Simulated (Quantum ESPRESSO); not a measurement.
# LaCo2P2: which magnetic order is lowest, part 2 of 3

Aim: find out which collinear order of LaCo2P2 costs least.

Quantum ESPRESSO 7.5; PBE; plane waves with GBRV 1.5 PBE potentials, no spin-orbit coupling.

So far, absolute magnetization (μB): step 2 (start 1: ferro ++) 1.14.

### 3. Run 2 (antiferro +−)

Input file pw.in:

```
&CONTROL
  calculation = 'scf'
  prefix = 'pwscf'
  outdir = './tmp'
  pseudo_dir = './pseudo'
  disk_io = 'nowf'
/
&SYSTEM
  ibrav = 0
  celldm(1) = 8
  nat = 5
  ntyp = 4
  ecutwfc = 40
  ecutrho = 280
  nbnd = 37
  occupations = 'smearing'
  smearing = 'fd'
  degauss = 0.00734986
  nspin = 2
  starting_magnetization(1) = 0
  starting_magnetization(2) = 0.1176
  starting_magnetization(3) = -0.1176
  starting_magnetization(4) = 0
/
&ELECTRONS
  conv_thr = 1d-08
  electron_maxstep = 150
  mixing_beta = 0.3
/
ATOMIC_SPECIES
La    138.9055 la_pbe_v1.uspp.F.UPF
Co1    58.9332 co_pbe_v1.2.uspp.F.UPF
Co2    58.9332 co_pbe_v1.2.uspp.F.UPF
P      30.9738 p_pbe_v1.5.uspp.F.UPF
CELL_PARAMETERS alat
  -0.4488546757941    0.4488546757941    1.3008520395518
   0.4488546757941   -0.4488546757941    1.3008520395518
   0.4488546757941    0.4488546757941   -1.3008520395518
ATOMIC_POSITIONS crystal
La      0.0000000000    0.0000000000    0.0000000000
Co1     0.7500000000    0.2500000000    0.5000000000
Co2     0.2500000000    0.7500000000    0.5000000000
P       0.3503490900    0.3503490900    0.0000000000
P       0.6496509100    0.6496509100    0.0000000000
K_POINTS automatic
10 10 10 0 0 0
```

The run is started by

```bash
> OMP_NUM_THREADS=1 mpirun -n 4 pw.x -nk 4 -in pw.in > pw.out
```

Output:

```text
[banner, memory and clock lines left out]
Program PWSCF v.7.5 starts

     Message from routine setup:
     using ibrav=0 with symmetry is DISCOURAGED, use correct ibrav instead

     bravais-lattice index     =            0
     lattice parameter (alat)  =       8.0000  a.u.
     unit-cell volume          =     536.7467 (a.u.)^3
     number of atoms/cell      =            5
     number of atomic types    =            4
     number of electrons       =        55.00
     number of Kohn-Sham states=           37
     kinetic-energy cutoff     =      40.0000  Ry
     charge density cutoff     =     280.0000  Ry
     scf convergence threshold =      1.0E-08
     mixing beta               =       0.3000
     number of iterations used =            8  plain     mixing
     Exchange-correlation=  SLA  PW   PBX  PBC
                           (   1   4   3   4   0   0   0)

     celldm(1)=   8.000000  celldm(2)=   0.000000  celldm(3)=   0.000000
     celldm(4)=   0.000000  celldm(5)=   0.000000  celldm(6)=   0.000000

     crystal axes: (cart. coord. in units of alat)
               a(1) = (  -0.448855   0.448855   1.300852 )
               a(2) = (   0.448855  -0.448855   1.300852 )
               a(3) = (   0.448855   0.448855  -1.300852 )

     reciprocal axes: (cart. coord. in units 2 pi/alat)
               b(1) = ( -0.000000  1.113946  0.384363 )
               b(2) = (  1.113946 -0.000000  0.384363 )
               b(3) = (  1.113946  1.113946  0.000000 )

     PseudoPot. # 1 for La read from file:
     la_pbe_v1.uspp.F.UPF
     Pseudo is Ultrasoft + core correction, Zval = 11.0

     PseudoPot. # 2 for Co read from file:
     co_pbe_v1.2.uspp.F.UPF
     Pseudo is Ultrasoft + core correction, Zval = 17.0

     PseudoPot. # 3 for Co read from file:
     co_pbe_v1.2.uspp.F.UPF
     Pseudo is Ultrasoft + core correction, Zval = 17.0

     PseudoPot. # 4 for P  read from file:
     p_pbe_v1.5.uspp.F.UPF
     Pseudo is Ultrasoft + core correction, Zval =  5.0

     atomic species   valence    mass     pseudopotential
     La               11.00   138.90550     La( 1.00)
     Co1              17.00    58.93320     Co( 1.00)
     Co2              17.00    58.93320     Co( 1.00)
     P                 5.00    30.97380     P ( 1.00)

     Starting magnetic structure
     atomic species   magnetization
     La              0.000
     Co1             0.118
     Co2            -0.118
     P               0.000

      8 Sym. Ops. (no inversion) found

   Cartesian axes

     site n.     atom                  positions (alat units)
         1        La     tau(   1) = (   0.0000000   0.0000000   0.0000000  )
         2        Co1    tau(   2) = (   0.0000000   0.4488547   0.6504260  )
         3        Co2    tau(   3) = (   0.4488547   0.0000000   0.6504260  )
         4        P      tau(   4) = (  -0.0000000   0.0000000   0.9115047  )
         5        P      tau(   5) = (  -0.0000000  -0.0000000   1.6901994  )

     number of k points=   102  Fermi-Dirac smearing, width (Ry)=  0.0073

     Number of k-points >= 100: set verbosity='high' to print them.

     Dense  grid:    42319 G-vectors     FFT dimensions: (  64,  64,  64)

     Smooth grid:    18365 G-vectors     FFT dimensions: (  48,  48,  48)

     Check: negative core charge=   -0.000019
     Generating pointlists ...
     new r_m :   0.3072 (alat units)  2.4574 (a.u.) for type    1
     new r_m :   0.2142 (alat units)  1.7136 (a.u.) for type    2
     new r_m :   0.2142 (alat units)  1.7136 (a.u.) for type    3
     new r_m :   0.2142 (alat units)  1.7136 (a.u.) for type    4

     Initial potential from superposition of free atoms

     starting charge      52.9676, renormalised to      55.0000

     negative rho (up, down):  3.651E-02 3.651E-02
     Starting wfcs are   54 randomized atomic wfcs

     Self-consistent Calculation

     iteration #  1     ecut=    40.00 Ry     beta= 0.30
     Davidson diagonalization with overlap
     ethr =  1.00E-02,  avg # of iterations =  3.4

     negative rho (up, down):  9.051E-03 9.078E-03

     total energy              =    -717.78162948 Ry
     estimated scf accuracy    <      32.47598232 Ry

     total magnetization       =    -0.00 Bohr mag/cell
     absolute magnetization    =     2.62 Bohr mag/cell

     iteration #  2     ecut=    40.00 Ry     beta= 0.30
     Davidson diagonalization with overlap
     ethr =  1.00E-02,  avg # of iterations =  4.7

     negative rho (up, down):  1.125E-02 1.127E-02

     total energy              =    -730.29247261 Ry
     estimated scf accuracy    <      43.00014116 Ry

     total magnetization       =    -0.00 Bohr mag/cell
     absolute magnetization    =     0.20 Bohr mag/cell

     [... further iterations left out ...]

     iteration # 32     ecut=    40.00 Ry     beta= 0.30
     Davidson diagonalization with overlap
     ethr =  2.07E-10,  avg # of iterations =  4.1

     negative rho (up, down):  2.315E-02 2.316E-02

     total energy              =    -730.94481921 Ry
     estimated scf accuracy    <       0.00000005 Ry

     total magnetization       =    -0.00 Bohr mag/cell
     absolute magnetization    =     0.00 Bohr mag/cell

     iteration # 33     ecut=    40.00 Ry     beta= 0.30
     Davidson diagonalization with overlap
     ethr =  9.41E-11,  avg # of iterations =  3.3

     negative rho (up, down):  2.315E-02 2.316E-02

     Magnetic moment per site  (integrated on atomic sphere of radius R)
     atom   1 (R=0.307)  charge=  8.3878  magn=  0.0000
     atom   2 (R=0.214)  charge= 15.0481  magn= -0.0001
     atom   3 (R=0.214)  charge= 15.0481  magn=  0.0006
     atom   4 (R=0.214)  charge=  2.4863  magn=  0.0000
     atom   5 (R=0.214)  charge=  2.4863  magn=  0.0000

     End of self-consistent calculation

     Number of k-points >= 100: set verbosity='high' to print the bands.

     the Fermi energy is    14.4543 ev

!    total energy              =    -730.94481924 Ry
     estimated scf accuracy    <          6.4E-09 Ry
     smearing contrib. (-TS)   =      -0.01266219 Ry
     internal energy E=F+TS    =    -730.93215705 Ry

     The total energy is F=E-TS. E is the sum of the following terms:
     one-electron contribution =    -530.20631851 Ry
     hartree contribution      =     295.45326231 Ry
     xc contribution           =    -126.89700129 Ry
     ewald contribution        =    -369.28209956 Ry

     total magnetization       =     0.00 Bohr mag/cell
     absolute magnetization    =     0.00 Bohr mag/cell

     convergence has been achieved in  33 iterations
```

The job ended after 8.6 min (4 MPI ranks of Arm Neoverse V1, shared host; peak memory 1.2 GiB).

Spin moment in the atom's sphere by atom:

```
atom  spin moment in the atom's sphere (μB)
 La1                                 0.0000
 Co2                                -0.0001
 Co3                                 0.0006
  P4                                 0.0000
  P5                                 0.0000
```

This step gave:

* smearing term TS: 0.1723 eV
* magnetization: 0 μB
* absolute magnetization: 0 μB
* final state: non-magnetic

Valence density in the ac plane of the conventional cell at fractional y = 0.000, with atoms of La and Co and P within 0.2 Å of it. It is the smooth field of the valence electrons, not physical close to the nuclei.

Ten steps, logarithmic in the rise over the least value, from '_' (0 e/Å³) to '@' (36 e/Å³), each cell a mean:
```
::--==--::::::::::::----==--
------::::::::::::::::------
::::::::::::::::::::::::::::
::::::::::::::::::::::::::::
::::::::::==++**++--::::::::
::::::::--**@@@@%%++--::::::
::::::::--**%%@@##==--::::::
::::----::----==----::----::
--::--::::::::::::::::--::--
::::::::::::::::::::::::::::
::::::::::::::::::::::::::::
::::::::::::....::::::::::::
::::::::::::::::::::::::::::
::::::::::::::::::::::::::::
::::::::::::::::::::::::::::
--::----::::::::::::::--::--
::::------==++**++--------::
::::::::--**@@@@%%++--::::::
::::::::--**%%@@##==::::::::
::::::::::----==--::::::::::
::::::::::::::::::::::::::::
--::::::::::::::::::::::::--
====----::::::::::::::--====
__--==--::::::::::::--==--..
```
Columns run along a (3.8 Å), rows up along c (11.0 Å), edges of the conventional cell, whose origin can differ from the input's. Atoms in or near the plane, at fractional coordinates: La at (0.00, 0.00), Co at (0.50, 0.75), Co at (0.50, 0.25), P at (0.00, 0.35), P at (0.00, 0.65).

### 4. Start 3: no spin polarisation

Input file pw.in:

```
&CONTROL
  calculation = 'scf'
  prefix = 'pwscf'
  outdir = './tmp'
  pseudo_dir = './pseudo'
  disk_io = 'nowf'
/
&SYSTEM
  ibrav = 0
  celldm(1) = 8
  nat = 5
  ntyp = 3
  ecutwfc = 40
  ecutrho = 280
  nbnd = 37
  occupations = 'smearing'
  smearing = 'fd'
  degauss = 0.00734986
/
&ELECTRONS
  conv_thr = 1d-08
  electron_maxstep = 150
  mixing_beta = 0.3
/
ATOMIC_SPECIES
La    138.9055 la_pbe_v1.uspp.F.UPF
Co     58.9332 co_pbe_v1.2.uspp.F.UPF
P      30.9738 p_pbe_v1.5.uspp.F.UPF
CELL_PARAMETERS alat
  -0.4488546757941    0.4488546757941    1.3008520395518
   0.4488546757941   -0.4488546757941    1.3008520395518
   0.4488546757941    0.4488546757941   -1.3008520395518
ATOMIC_POSITIONS crystal
La      0.0000000000    0.0000000000    0.0000000000
Co      0.7500000000    0.2500000000    0.5000000000
Co      0.2500000000    0.7500000000    0.5000000000
P       0.3503490900    0.3503490900    0.0000000000
P       0.6496509100    0.6496509100    0.0000000000
K_POINTS automatic
10 10 10 0 0 0
```

Output:

```text
     [... lines left out ...]
Program PWSCF v.7.5 starts
     [... lines left out ...]
     number of atoms/cell      =            5
     [... lines left out ...]
     number of electrons       =        55.00
     number of Kohn-Sham states=           37
     kinetic-energy cutoff     =      40.0000  Ry
     charge density cutoff     =     280.0000  Ry
     scf convergence threshold =      1.0E-08
     [... lines left out ...]
     16 Sym. Ops., with inversion, found
     [... lines left out ...]
     number of k points=   102  Fermi-Dirac smearing, width (Ry)=  0.0073
     [... lines left out ...]
     iteration # 20     ecut=    40.00 Ry     beta= 0.30
     [... lines left out ...]
     the Fermi energy is    14.4544 ev
!    total energy              =    -730.94482652 Ry
     estimated scf accuracy    <          9.6E-09 Ry
     smearing contrib. (-TS)   =      -0.01266229 Ry
     [... lines left out ...]
     convergence has been achieved in  20 iterations
```

Wall time 3 min (4 MPI ranks); peak memory 0.6 GiB; 12 min of CPU time.

Read from the output:

```
smearing term TS : 0.1723 eV
final state      : non-magnetic (no spin polarisation)
```

### 5. An input with a fault

One input was spoiled on purpose, to see how the program answers.

Input file pw.in:

```
&CONTROL
  calculation = 'scf'
  prefix = 'pwscf'
  outdir = './tmp'
  pseudo_dir = './pseudo'
  disk_io = 'nowf'
/
&SYSTEM
  ibrav = 0
  nat = 5
  ntyp = 3
  ecutwfc = 40
  ecutrho = 280
  nbnd = 39
  occupations = 'smearing'
  smearing = 'fd'
  degauss = 0.00734986
  nspin = 2
  starting_magnetization(1) = 0
  starting_magnetization(2) = 0.1176
  starting_magnetization(3) = 0
&ELECTRONS
  conv_thr = 1d-08
  electron_maxstep = 60
  mixing_beta = 0.3
/
ATOMIC_SPECIES
La    138.9055 la_pbe_v1.uspp.F.UPF
Co     58.9332 co_pbe_v1.2.uspp.F.UPF
P      30.9738 p_pbe_v1.5.uspp.F.UPF
CELL_PARAMETERS angstrom
  -1.9001893235    1.9001893235    5.5070500327
   1.9001893235   -1.9001893235    5.5070500327
   1.9001893235    1.9001893235   -5.5070500327
ATOMIC_POSITIONS crystal
La      0.0000000000    0.0000000000    0.0000000000
Co      0.7500000000    0.2500000000    0.5000000000
Co      0.2500000000    0.7500000000    0.5000000000
P       0.3503490900    0.3503490900    0.0000000000
P       0.6496509100    0.6496509100    0.0000000000
K_POINTS automatic
10 10 10 0 0 0
```

Output:

```text
     [... lines left out ...]
Program PWSCF v.7.5 starts
     Error in routine  read_namelists (1):
      bad line in namelist &system: "&ELECTRONS" (error could be in the previous line)
 %%%%%%%%%%%%%%%%%%%%%%%%%%%%%%%%%%%%%%%%%%%%%%%%%%%%%%%%%%%%%%%%%%%%%%%%%%%%%%
     stopping ...
```

Elapsed: 0.49 s, on 4 MPI ranks; peak memory 0.08 GiB.

The program refused the input before any cycle.

The program's message: “read_namelists (1): bad line in namelist &system: "&ELECTRONS" (error could be in the previous line)”

The fault put into the input: a namelist without its slash.

### 6. The states side by side

An order is kept where moments of 0.15 μB or more survive with the typed signs; meshes match where a doubled cell samples the same k points as the first cell.

Orders:

```csv
start,final state,typed order kept,energy over the lowest (meV a seeded atom),largest site moment (μB),net moment (μB a cell of the first run),mesh matched,CPU time (s)
ferro ++,ferromagnetic,yes,0,0.4941,1.025,yes,1396
antiferro +-,non-magnetic,no,12.6,6.34e-4,7.01e-4,yes,2062
no spin polarisation,non-magnetic,-,12.55,0,0,yes,709.4
```

### 7. The lowest state again, with its states saved

pw.in, as its differences from that of step 5:

```diff
@@ -5,3 +5,3 @@
   pseudo_dir = './pseudo'
-  disk_io = 'nowf'
+  disk_io = 'low'
 /
@@ -9,2 +9,3 @@
   ibrav = 0
+  celldm(1) = 8
   nat = 5
@@ -13,3 +14,3 @@
   ecutrho = 280
-  nbnd = 39
+  nbnd = 43
   occupations = 'smearing'
@@ -21,5 +22,6 @@
   starting_magnetization(3) = 0
+/
 &ELECTRONS
   conv_thr = 1d-08
-  electron_maxstep = 60
+  electron_maxstep = 150
   mixing_beta = 0.3
@@ -30,6 +32,6 @@
 P      30.9738 p_pbe_v1.5.uspp.F.UPF
-CELL_PARAMETERS angstrom
-  -1.9001893235    1.9001893235    5.5070500327
-   1.9001893235   -1.9001893235    5.5070500327
-   1.9001893235    1.9001893235   -5.5070500327
+CELL_PARAMETERS alat
+  -0.4488546757941    0.4488546757941    1.3008520395518
+   0.4488546757941   -0.4488546757941    1.3008520395518
+   0.4488546757941    0.4488546757941   -1.3008520395518
 ATOMIC_POSITIONS crystal
```

Output:

```text
     [... lines left out ...]
Program PWSCF v.7.5 starts
     [... lines left out ...]
     number of atoms/cell      =            5
     [... lines left out ...]
     number of electrons       =        55.00
     number of Kohn-Sham states=           43
     kinetic-energy cutoff     =      40.0000  Ry
     charge density cutoff     =     280.0000  Ry
     scf convergence threshold =      1.0E-08
     [... lines left out ...]
     16 Sym. Ops., with inversion, found
     [... lines left out ...]
     number of k points=   102  Fermi-Dirac smearing, width (Ry)=  0.0073
     [... lines left out ...]
     iteration # 18     ecut=    40.00 Ry     beta= 0.30
     [... lines left out ...]
     Magnetic moment per site  (integrated on atomic sphere of radius R)
     atom   1 (R=0.307)  charge=  8.3873  magn=  0.0130
     atom   2 (R=0.214)  charge= 15.0458  magn=  0.4941
     atom   3 (R=0.214)  charge= 15.0458  magn=  0.4941
     atom   4 (R=0.214)  charge=  2.4876  magn=  0.0052
     atom   5 (R=0.214)  charge=  2.4876  magn=  0.0052
     [... lines left out ...]
     the Fermi energy is    14.4241 ev
!    total energy              =    -730.94667070 Ry
     estimated scf accuracy    <          4.2E-09 Ry
     smearing contrib. (-TS)   =      -0.00890534 Ry
     [... lines left out ...]
     total magnetization       =     1.03 Bohr mag/cell
     absolute magnetization    =     1.14 Bohr mag/cell
     convergence has been achieved in  18 iterations
```

The job ended after 5.6 min (4 MPI ranks; peak memory 1.2 GiB).

Numbers from this step:

* smearing term TS: 0.1212 eV
* magnetization: 1.025 μB
* absolute magnetization: 1.139 μB
* final state: ferromagnetic
* largest moment: 0.4941 μB

(Continued in part 3 of 3.)

[Logs and program files are shortened in this print: banners, set-up blocks, solver, clock and traceback lines can be left out without a mark of their own.]

[Logs are printed without paths, hosts, clocks, repeated set-up lines and the standing remarks that a program may print on its own settings, such as how far it seeks lower states.]

[Hosts, paths, dates, database ids (printed as entryN), source tags and the programs' standing remarks are cut or masked in the printed files.]

[Where a cell is said to come from a database of computed structures, the database is the Materials Project.]
